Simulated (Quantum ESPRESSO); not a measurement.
# Grüneisen parameters and expansion of MgI2 (P-3m1), part 5 of 9

Wanted: mode Grüneisen parameters of MgI2 and a free-energy fit over volumes.

Quantum ESPRESSO 7.5; DFT PBEsol, scalar-relativistic, plane waves, GBRV ultrasoft pseudopotentials.

So far. Step 4 (Ground state at this cell): On a basis chosen for the relaxed cell the pressure is 0 GPa, small enough for phonons. Step 5 (Zone-centre response): The Born charges sum to zero within 0.061 e; the rest is removed before use. Acoustic frequencies in this log differ from zero by the error of the sum rule, which ph.x does not impose. This version of ph.x has a suspected fault in its gradient-corrected response, so the tensors carry some doubt.

The database entry behind the starting cell has ideal inner coordinates that were not refined, so it need not match the best structure at ambient conditions.

**6. A displaced supercell**

One atom (for the harmonic constants) or a pair of atoms (for the cubic ones) is moved by a few hundredths of an ångström; the forces on all atoms give a column of force constants. The threshold is tight because the forces are small.

System of this step: MgI2. The cell holds 24 atoms: 8 Mg and 16 I. Cell: a = 8.260 Å, b = 8.260 Å, c = 14.019 Å, α = 90.0°, β = 90.0°, γ = 120.0°. It derives from MgI2, repeated 2×2×2.

Input file disp-00002.in:

```
&CONTROL
  calculation = 'scf'
  prefix      = 'x'
  outdir      = './tmp'
  pseudo_dir  = './pseudo'
  tprnfor     = .true.
  disk_io     = 'none'
/
&SYSTEM
  ibrav       = 0
  nat         = 24
  ntyp        = 2
  ecutwfc     = 45.0
  ecutrho     = 270.0
  occupations = 'fixed'
  nbnd        = 98
/
&ELECTRONS
  conv_thr         = 1.0d-11
  mixing_beta      = 0.7
  electron_maxstep = 100
/
ATOMIC_SPECIES
 Mg     24.3050  Mg.upf
 I     126.9045  I.upf
CELL_PARAMETERS angstrom
     8.260385354    0.000000000    0.000000000
    -4.130192677    7.153703562    0.000000000
     0.000000000    0.000000000   14.019484516
ATOMIC_POSITIONS crystal
 Mg     0.000000000   0.000000000   0.000000000
 Mg     0.500000000   0.000000000   0.000000000
 Mg     0.000000000   0.500000000   0.000000000
 Mg     0.500000000   0.500000000   0.000000000
 Mg     0.000000000   0.000000000   0.500000000
 Mg     0.500000000   0.000000000   0.500000000
 Mg     0.000000000   0.500000000   0.500000000
 Mg     0.500000000   0.500000000   0.500000000
 I      0.167895767   0.333333333   0.120251736
 I      0.666666667   0.333333333   0.119022635
 I      0.166666667   0.833333333   0.119022635
 I      0.666666667   0.833333333   0.119022635
 I      0.166666667   0.333333333   0.619022635
 I      0.666666667   0.333333333   0.619022635
 I      0.166666667   0.833333333   0.619022635
 I      0.666666667   0.833333333   0.619022635
 I      0.333333333   0.166666667   0.380977365
 I      0.833333333   0.166666667   0.380977365
 I      0.333333333   0.666666667   0.380977365
 I      0.833333333   0.666666667   0.380977365
 I      0.333333333   0.166666667   0.880977365
 I      0.833333333   0.166666667   0.880977365
 I      0.333333333   0.666666667   0.880977365
 I      0.833333333   0.666666667   0.880977365
K_POINTS automatic
 3 3 1 0 0 0
```

The run is started by

```bash
> OMP_NUM_THREADS=1 mpirun -n 2 pw.x -nk 2 -in disp-00002.in > disp-00002.out
```

What it wrote:

```text
[banner, memory and clock lines left out]
Program PWSCF v.7.5

     G-vector sticks info

     bravais-lattice index     =            0
     lattice parameter (alat)  =      15.6099  a.u.
     unit-cell volume          =    5590.6190 (a.u.)^3
     number of atoms/cell      =           24
     number of atomic types    =            2
     number of electrons       =       192.00
     number of Kohn-Sham states=           98
     kinetic-energy cutoff     =      45.0000  Ry
     charge density cutoff     =     270.0000  Ry
     scf convergence threshold =      1.0E-11
     mixing beta               =       0.7000
     number of iterations used =            8  plain     mixing
     Exchange-correlation= SLA  PW   PSX  PSC
                           (   1   4  10   8   0   0   0)

     celldm(1)=  15.609866  celldm(2)=   0.000000  celldm(3)=   0.000000
     celldm(4)=   0.000000  celldm(5)=   0.000000  celldm(6)=   0.000000

     crystal axes: (cart. coord. in units of alat)
               a(1) = (   1.000000   0.000000   0.000000 )
               a(2) = (  -0.500000   0.866025   0.000000 )
               a(3) = (   0.000000   0.000000   1.697195 )

     reciprocal axes: (cart. coord. in units 2 pi/alat)
               b(1) = (  1.000000  0.577350 -0.000000 )
               b(2) = (  0.000000  1.154701  0.000000 )
               b(3) = (  0.000000 -0.000000  0.589207 )

     PseudoPot. # 1 for Mg read from file:
     ./pseudo/Mg.upf
     Pseudo is Ultrasoft, Zval = 10.0
     Using radial grid of  821 points,  7 beta functions with:
                l(1) =   0
                l(2) =   0
                l(3) =   0
                l(4) =   1
                l(5) =   1
                l(6) =   2
                l(7) =   2
     Q(r) pseudized with  8 coefficients,  rinner =    1.200   1.200   1.200
                                                       1.200   1.200

     PseudoPot. # 2 for I  read from file:
     ./pseudo/I.upf
     Pseudo is Ultrasoft + core correction, Zval =  7.0
     Using radial grid of  893 points,  6 beta functions with:
                l(1) =   0
                l(2) =   0
                l(3) =   1
                l(4) =   1
                l(5) =   2
                l(6) =   2
     Q(r) pseudized with  8 coefficients,  rinner =    1.500   1.500   1.500
                                                       1.500   1.500

     atomic species   valence    mass     pseudopotential
     Mg               10.00    24.30500     Mg( 1.00)
     I                 7.00   126.90450     I ( 1.00)

     No symmetry found

   Cartesian axes

     site n.     atom                  positions (alat units)
         1        Mg     tau(   1) = (   0.0000000   0.0000000   0.0000000  )
         2        Mg     tau(   2) = (   0.5000000   0.0000000   0.0000000  )
         3        Mg     tau(   3) = (  -0.2500000   0.4330127   0.0000000  )
         4        Mg     tau(   4) = (   0.2500000   0.4330127   0.0000000  )
         5        Mg     tau(   5) = (   0.0000000   0.0000000   0.8485975  )
         6        Mg     tau(   6) = (   0.5000000   0.0000000   0.8485975  )
         7        Mg     tau(   7) = (  -0.2500000   0.4330127   0.8485975  )
         8        Mg     tau(   8) = (   0.2500000   0.4330127   0.8485975  )
         9        I      tau(   9) = (   0.0012291   0.2886751   0.2040906  )
        10        I      tau(  10) = (   0.5000000   0.2886751   0.2020046  )
        11        I      tau(  11) = (  -0.2500000   0.7216878   0.2020046  )
        12        I      tau(  12) = (   0.2500000   0.7216878   0.2020046  )
        13        I      tau(  13) = (   0.0000000   0.2886751   1.0506021  )
        14        I      tau(  14) = (   0.5000000   0.2886751   1.0506021  )
        15        I      tau(  15) = (  -0.2500000   0.7216878   1.0506021  )
        16        I      tau(  16) = (   0.2500000   0.7216878   1.0506021  )
        17        I      tau(  17) = (   0.2500000   0.1443376   0.6465929  )
        18        I      tau(  18) = (   0.7500000   0.1443376   0.6465929  )
        19        I      tau(  19) = (  -0.0000000   0.5773503   0.6465929  )
        20        I      tau(  20) = (   0.5000000   0.5773503   0.6465929  )
        21        I      tau(  21) = (   0.2500000   0.1443376   1.4951904  )
        22        I      tau(  22) = (   0.7500000   0.1443376   1.4951904  )
        23        I      tau(  23) = (  -0.0000000   0.5773503   1.4951904  )
        24        I      tau(  24) = (   0.5000000   0.5773503   1.4951904  )

     number of k points=     5
                       cart. coord. in units 2pi/alat
        k(    1) = (   0.0000000   0.0000000   0.0000000), wk =   0.2222222
        k(    2) = (   0.0000000   0.3849002   0.0000000), wk =   0.4444444
        k(    3) = (   0.3333333   0.5773503   0.0000000), wk =   0.4444444
        k(    4) = (  -0.3333333   0.1924501   0.0000000), wk =   0.4444444
        k(    5) = (   0.3333333   0.1924501   0.0000000), wk =   0.4444444

     Dense  grid:   418897 G-vectors     FFT dimensions: (  81,  81, 144)

     Smooth grid:   228065 G-vectors     FFT dimensions: (  72,  72, 120)

     Check: negative core charge=   -0.000002

     Initial potential from superposition of free atoms

     starting charge     189.5966, renormalised to     192.0000
     Starting wfcs are  104 randomized atomic wfcs

     per-process dynamical memory:   548.9 Mb

     Self-consistent Calculation

     iteration #  1     ecut=    45.00 Ry     beta= 0.70
     Davidson diagonalization with overlap
     ethr =  1.00E-02,  avg # of iterations =  3.0

     Threshold (ethr) on eigenvalues was too large:
     Diagonalizing with lowered threshold

     Davidson diagonalization with overlap
     ethr =  3.01E-04,  avg # of iterations =  2.4

     total energy              =   -2044.74471701 Ry
     estimated scf accuracy    <       0.52386668 Ry

     iteration #  2     ecut=    45.00 Ry     beta= 0.70
     Davidson diagonalization with overlap
     ethr =  2.73E-04,  avg # of iterations =  2.0

     total energy              =   -2044.85925469 Ry
     estimated scf accuracy    <       0.05125458 Ry

     iteration #  3     ecut=    45.00 Ry     beta= 0.70
     Davidson diagonalization with overlap
     ethr =  2.67E-05,  avg # of iterations =  9.2

     total energy              =   -2044.86571619 Ry
     estimated scf accuracy    <       0.01032526 Ry

     iteration #  4     ecut=    45.00 Ry     beta= 0.70
     Davidson diagonalization with overlap
     c_bands:  1 eigenvalues not converged
     ethr =  5.38E-06,  avg # of iterations = 13.6

     total energy              =   -2044.86840368 Ry
     estimated scf accuracy    <       0.00312639 Ry

     iteration #  5     ecut=    45.00 Ry     beta= 0.70
     Davidson diagonalization with overlap
     c_bands:  1 eigenvalues not converged
     ethr =  1.63E-06,  avg # of iterations =  5.6

     total energy              =   -2044.86900371 Ry
     estimated scf accuracy    <       0.00006423 Ry

     iteration #  6     ecut=    45.00 Ry     beta= 0.70
     Davidson diagonalization with overlap
     ethr =  3.35E-08,  avg # of iterations =  5.0

     total energy              =   -2044.86903374 Ry
     estimated scf accuracy    <       0.00010761 Ry

     iteration #  7     ecut=    45.00 Ry     beta= 0.70
     Davidson diagonalization with overlap
     ethr =  3.35E-08,  avg # of iterations =  2.0

     total energy              =   -2044.86905151 Ry
     estimated scf accuracy    <       0.00000080 Ry

     iteration #  8     ecut=    45.00 Ry     beta= 0.70
     Davidson diagonalization with overlap
     ethr =  4.18E-10,  avg # of iterations =  6.0

     total energy              =   -2044.86905249 Ry
     estimated scf accuracy    <       0.00000043 Ry

     iteration #  9     ecut=    45.00 Ry     beta= 0.70
     Davidson diagonalization with overlap
     ethr =  2.22E-10,  avg # of iterations =  2.0

     total energy              =   -2044.86905250 Ry
     estimated scf accuracy    <       0.00000010 Ry

     iteration # 10     ecut=    45.00 Ry     beta= 0.70
     Davidson diagonalization with overlap
     ethr =  5.38E-11,  avg # of iterations =  2.2

     total energy              =   -2044.86905252 Ry
     estimated scf accuracy    <          3.8E-09 Ry

     iteration # 11     ecut=    45.00 Ry     beta= 0.70
     Davidson diagonalization with overlap
     ethr =  1.97E-12,  avg # of iterations =  3.0

     total energy              =   -2044.86905252 Ry
     estimated scf accuracy    <          2.9E-10 Ry

     iteration # 12     ecut=    45.00 Ry     beta= 0.70
     Davidson diagonalization with overlap
     ethr =  1.50E-13,  avg # of iterations =  4.2

     total energy              =   -2044.86905252 Ry
     estimated scf accuracy    <          8.7E-11 Ry

     iteration # 13     ecut=    45.00 Ry     beta= 0.70
     Davidson diagonalization with overlap
     ethr =  1.00E-13,  avg # of iterations =  2.0

     End of self-consistent calculation

          k = 0.0000 0.0000 0.0000 ( 28545 PWs)   bands (ev):

   -71.8039 -71.7994 -71.7972 -71.7960 -71.7960 -71.7959 -71.7954 -71.7949
   -38.7587 -38.7584 -38.7566 -38.7542 -38.7541 -38.7522 -38.7519 -38.7518
   -38.7513 -38.7512 -38.7511 -38.7505 -38.7504 -38.7503 -38.7501 -38.7499
   -38.7499 -38.7497 -38.7496 -38.7491 -38.7489 -38.7488 -38.7484 -38.7477
    -9.0803  -8.9588  -8.5573  -8.3983  -8.3525  -8.3520  -8.3476  -8.3054
    -8.3050  -8.2992  -8.1999  -8.1994  -8.1956  -8.1537  -8.1533  -8.1482
    -0.6955  -0.6924  -0.6917  -0.6167  -0.6137  -0.6124  -0.5070  -0.1842
    -0.1833  -0.1832   0.1305   0.1319   0.1320   0.2327   1.1982   1.1989
     1.2003   1.6183   1.6870   1.6902   1.6908   1.8224   1.8266   1.8271
     1.8347   1.8363   1.8387   2.1335   2.1346   2.1378   2.2189   2.2193
     2.2200   2.3847   2.3852   2.3860   2.5774   2.5787   2.5798   2.6370
     2.6372   2.7141   2.7142   2.9198   2.9211   2.9456   2.9999   3.0017
     6.5495   6.6907

          k = 0.0000 0.3849 0.0000 ( 28499 PWs)   bands (ev):

   -71.8039 -71.7994 -71.7972 -71.7960 -71.7960 -71.7959 -71.7954 -71.7949
   -38.7586 -38.7583 -38.7566 -38.7542 -38.7541 -38.7522 -38.7519 -38.7518
   -38.7511 -38.7510 -38.7509 -38.7506 -38.7505 -38.7503 -38.7501 -38.7501
   -38.7499 -38.7497 -38.7496 -38.7490 -38.7489 -38.7488 -38.7484 -38.7477
[...]
6.9650   7.0821

          k = 0.3333 0.5774 0.0000 ( 28452 PWs)   bands (ev):

[...]
6.9705   7.7133

          k =-0.3333 0.1925 0.0000 ( 28499 PWs)   bands (ev):

[...]
6.9644   7.0820

          k = 0.3333 0.1925 0.0000 ( 28499 PWs)   bands (ev):

[...]
-8.9353  -8.8227  -8.5904  -8.5080  -8.4631  -8.3693  -8.3663  -8.3213
    -8.3187  -8.3141  -8.2730  -8.1898  -8.1879  -8.1791  -8.1386  -8.1359
    -0.4287  -0.4249  -0.3768  -0.3723  -0.3159  -0.2340  -0.1760   0.0573
     0.0583   0.2314   0.2697   0.3345   0.3359   0.4008   1.0265   1.0292
     1.0767   1.0848   1.0887   1.3554   1.3748   1.3771   1.4920   1.4933
     1.6041   1.7412   1.8730   1.9749   1.9769   2.0022   2.1059   2.1117
     2.1546   2.2572   2.2671   2.2704   2.2837   2.2853   2.3218   2.4261
     2.4314   2.4326   2.5226   2.5412   2.7008   2.8044   2.8737   2.9327
     6.9655   7.0822

     highest occupied, lowest unoccupied level (ev):     3.0017    6.5495

!    total energy              =   -2044.86905252 Ry
     estimated scf accuracy    <          5.0E-12 Ry

     The total energy is the sum of the following terms:
     one-electron contribution =   -1077.62649948 Ry
     hartree contribution      =     568.09212546 Ry
     xc contribution           =    -899.63070942 Ry
     ewald contribution        =    -635.70396908 Ry

     convergence has been achieved in  13 iterations

     Forces acting on atoms (cartesian axes, Ry/au):

     atom    1 type  1   force =     0.00005400    0.00054134    0.00063035
     atom    2 type  1   force =    -0.00003375    0.00000009    0.00019318
     atom    3 type  1   force =     0.00069280   -0.00036829    0.00083895
     atom    4 type  1   force =    -0.00023490   -0.00016619    0.00041168
     atom    5 type  1   force =     0.00000362    0.00000756   -0.00003785
     atom    6 type  1   force =    -0.00000624   -0.00000011   -0.00004458
     atom    7 type  1   force =     0.00000642   -0.00000154   -0.00003569
     atom    8 type  1   force =    -0.00000692   -0.00000597   -0.00003983
     atom    9 type  2   force =    -0.00112475   -0.00000571   -0.00242837
     atom   10 type  2   force =     0.00037431    0.00000915   -0.00010774
     atom   11 type  2   force =     0.00006703   -0.00017746   -0.00011173
     atom   12 type  2   force =     0.00008279    0.00016833   -0.00010287
     atom   13 type  2   force =     0.00000049   -0.00000004    0.00001254
     atom   14 type  2   force =     0.00000270    0.00000540    0.00002239
     atom   15 type  2   force =    -0.00000621   -0.00000524    0.00001984
     atom   16 type  2   force =     0.00000326   -0.00000044    0.00002517
     atom   17 type  2   force =     0.00003127   -0.00001737    0.00005670
     atom   18 type  2   force =    -0.00001012   -0.00000634    0.00003158
     atom   19 type  2   force =     0.00000103    0.00002374    0.00004417
     atom   20 type  2   force =    -0.00000109   -0.00000011    0.00001821
     atom   21 type  2   force =    -0.00013480    0.00005457    0.00009523
     atom   22 type  2   force =     0.00027510    0.00018172    0.00033190
     atom   23 type  2   force =    -0.00003995   -0.00023696    0.00021447
     atom   24 type  2   force =     0.00000392   -0.00000013   -0.00003770

     Total force =     0.003175     Total SCF correction =     0.000007
     Message from routine punch:
     Nothing written, as per user request (disk_io='none')
```

Elapsed: 9.1 min, on 2 MPI ranks of Arm Neoverse V1, shared host.

A gap read on the k-mesh alone can miss the band edges.

This step gave:

```
gap on the k-mesh : 3.548 eV
```

Force by atom:

```csv
atom,x (eV/Å),y (eV/Å),z (eV/Å),size
Mg1,0.0014,0.0139,0.0162,0.0214
Mg2,-0.0009,0.0000,0.0050,0.0050
Mg3,0.0178,-0.0095,0.0216,0.0295
Mg4,-0.0060,-0.0043,0.0106,0.0129
Mg5,0.0001,0.0002,-0.0010,0.0010
Mg6,-0.0002,0.0000,-0.0011,0.0012
Mg7,0.0002,0.0000,-0.0009,0.0009
Mg8,-0.0002,-0.0001,-0.0010,0.0010
I9,-0.0289,-0.0001,-0.0624,0.0688
I10,0.0096,0.0002,-0.0028,0.0100
I11,0.0017,-0.0046,-0.0029,0.0057
I12,0.0021,0.0043,-0.0026,0.0055
I13,0.0000,0.0000,0.0003,0.0003
I14,0.0001,0.0001,0.0006,0.0006
I15,-0.0002,-0.0001,0.0005,0.0006
I16,0.0001,0.0000,0.0006,0.0007
I17,0.0008,-0.0004,0.0015,0.0017
I18,-0.0003,-0.0002,0.0008,0.0009
I19,0.0000,0.0006,0.0011,0.0013
I20,0.0000,0.0000,0.0005,0.0005
I21,-0.0035,0.0014,0.0024,0.0045
I22,0.0071,0.0047,0.0085,0.0120
I23,-0.0010,-0.0061,0.0055,0.0083
I24,0.0001,0.0000,-0.0010,0.0010
```

At this level the gap is 3.55 eV on the k-mesh of the self-consistent run, which can miss the band edges.

**7. A displaced supercell**

One atom (for the harmonic constants) or a pair of atoms (for the cubic ones) is moved by a few hundredths of an ångström; the forces on all atoms give a column of force constants. The threshold is tight because the forces are small.

disp-00001.in, as its differences from disp-00002.in of step 6:

```diff
@@ -30,3 +30,3 @@
 ATOMIC_POSITIONS crystal
- Mg     0.000000000   0.000000000   0.000000000
+ Mg     0.001229101   0.000000000   0.001229101
  Mg     0.500000000   0.000000000   0.000000000
@@ -38,3 +38,3 @@
  Mg     0.500000000   0.500000000   0.500000000
- I      0.167895767   0.333333333   0.120251736
+ I      0.166666667   0.333333333   0.119022635
  I      0.666666667   0.333333333   0.119022635
```

The run is started by

```bash
> OMP_NUM_THREADS=1 mpirun -n 2 pw.x -nk 2 -in disp-00001.in > disp-00001.out
```

What it wrote:

```text
[banner, memory and clock lines left out]
Program PWSCF v.7.5

     G-vector sticks info

     bravais-lattice index     =            0
     lattice parameter (alat)  =      15.6099  a.u.
     unit-cell volume          =    5590.6190 (a.u.)^3
     number of atoms/cell      =           24
     number of atomic types    =            2
     number of electrons       =       192.00
     number of Kohn-Sham states=           98
     kinetic-energy cutoff     =      45.0000  Ry
[...]
atom    1 type  1   force =    -0.00142916    0.00000086   -0.00247475
     atom    2 type  1   force =     0.00040805    0.00032429   -0.00058551
     atom    3 type  1   force =    -0.00027819   -0.00039624   -0.00075110
[...]
atom   23 type  2   force =    -0.00003498    0.00000005    0.00019573
     atom   24 type  2   force =     0.00005408    0.00043365    0.00063252

     Total force =     0.003769     Total SCF correction =     0.000005
     Message from routine punch:
     Nothing written, as per user request (disk_io='none')
[key lines of the parts left out:]
!    total energy              =   -2044.86904916 Ry
convergence has been achieved in  13 iterations
```

It took 9.1 min on 2 MPI ranks.

(Continued in part 6 of 9.)

[Logs are printed without paths, hosts, clocks, repeated set-up lines and the standing remarks that a program may print on its own settings, such as how far it seeks lower states.]

[Hosts, paths, dates, database ids (printed as entryN), source tags and the programs' standing remarks are cut or masked in the printed files.]

[A step with changed settings may run another functional than the one named; its input shows which.]

[Pressures of single members of a volume series are the stress at the run's cutoff; with an incomplete basis they can lie off −dE/dV of the same runs, and they are not shown converged.]
